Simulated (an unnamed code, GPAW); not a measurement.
RbS3I (R3m):

```cif
data_structure
_symmetry_space_group_name_H-M 'R3m:H'
_symmetry_Int_Tables_number 160
_cell_length_a 7.2405
_cell_length_b 7.2405
_cell_length_c 11.3125
_cell_angle_alpha 90.000
_cell_angle_beta 90.000
_cell_angle_gamma 120.000
_cell_volume 513.61
loop_
_atom_site_label
_atom_site_type_symbol
_atom_site_symmetry_multiplicity
_atom_site_Wyckoff_symbol
_atom_site_fract_x
_atom_site_fract_y
_atom_site_fract_z
_atom_site_occupancy
I1 I 3 a 0.33333 0.66667 0.14952 1
Rb1 Rb 3 a 0.33333 0.66667 0.67024 1
S1 S 9 b 0.98611 0.49306 0.07283 1
```

How large are the leading components of χ(2) far below the gap, by density functional theory with PBE, without spin-orbit coupling?

By program:

```csv
component,"GPAW, PBE, without local fields, mesh 6×6×6 (pm/V)","unnamed code, PBE, with local fields (pm/V)"
xxy,189.1,170.8
xxz,146.5,19.5
yyy,-,170.8
yyz,-,19.5
zxx,86.7,-
zzz,-,118.5
```

Sizes are given without sign; a dash marks a component that a run didn't give. The space group R3m has no centre of inversion. Far below the gap xxz and zxx should agree (Kleinman symmetry); where they don't, the sum isn't converged. The columns differ in physics, since local fields as a rule lower χ(2), and sums over mesh points converge slowly, so differences of tens of per cent are common.

Note: cells built here by substitution need not match a known phase.

Wall times in the study that this comes from, which may hold more runs than are used here (PBE, RbS3I, 5 atoms), on shared hosts:

| program | run | k-mesh | cutoff | hardware | wall time |
| --- | --- | --- | --- | --- | --- |
| unnamed code | cell relaxation | 4×4×4 | 420 eV | 1 thread of Arm Neoverse V1 | 66 s |
| unnamed code | cell relaxation | 4×4×4 | 420 eV | 4 threads of Intel Xeon 6975P-C (Granite Rapids) | 8.8 s |
| unnamed code | SCF and bands | 4×4×4 | 420 eV | 4 threads of Intel Xeon 6975P-C (Granite Rapids) | 2.9 s |
| unnamed code | dielectric response | 4×4×4 | 420 eV | 4 threads of Intel Xeon 6975P-C (Granite Rapids) | 2.2 min |

Each time is that of one step. Some steps read the files of earlier runs, which need not all be listed here.

[Logs are printed without paths, hosts, clocks, repeated set-up lines and the standing remarks that a program may print on its own settings, such as how far it seeks lower states.]
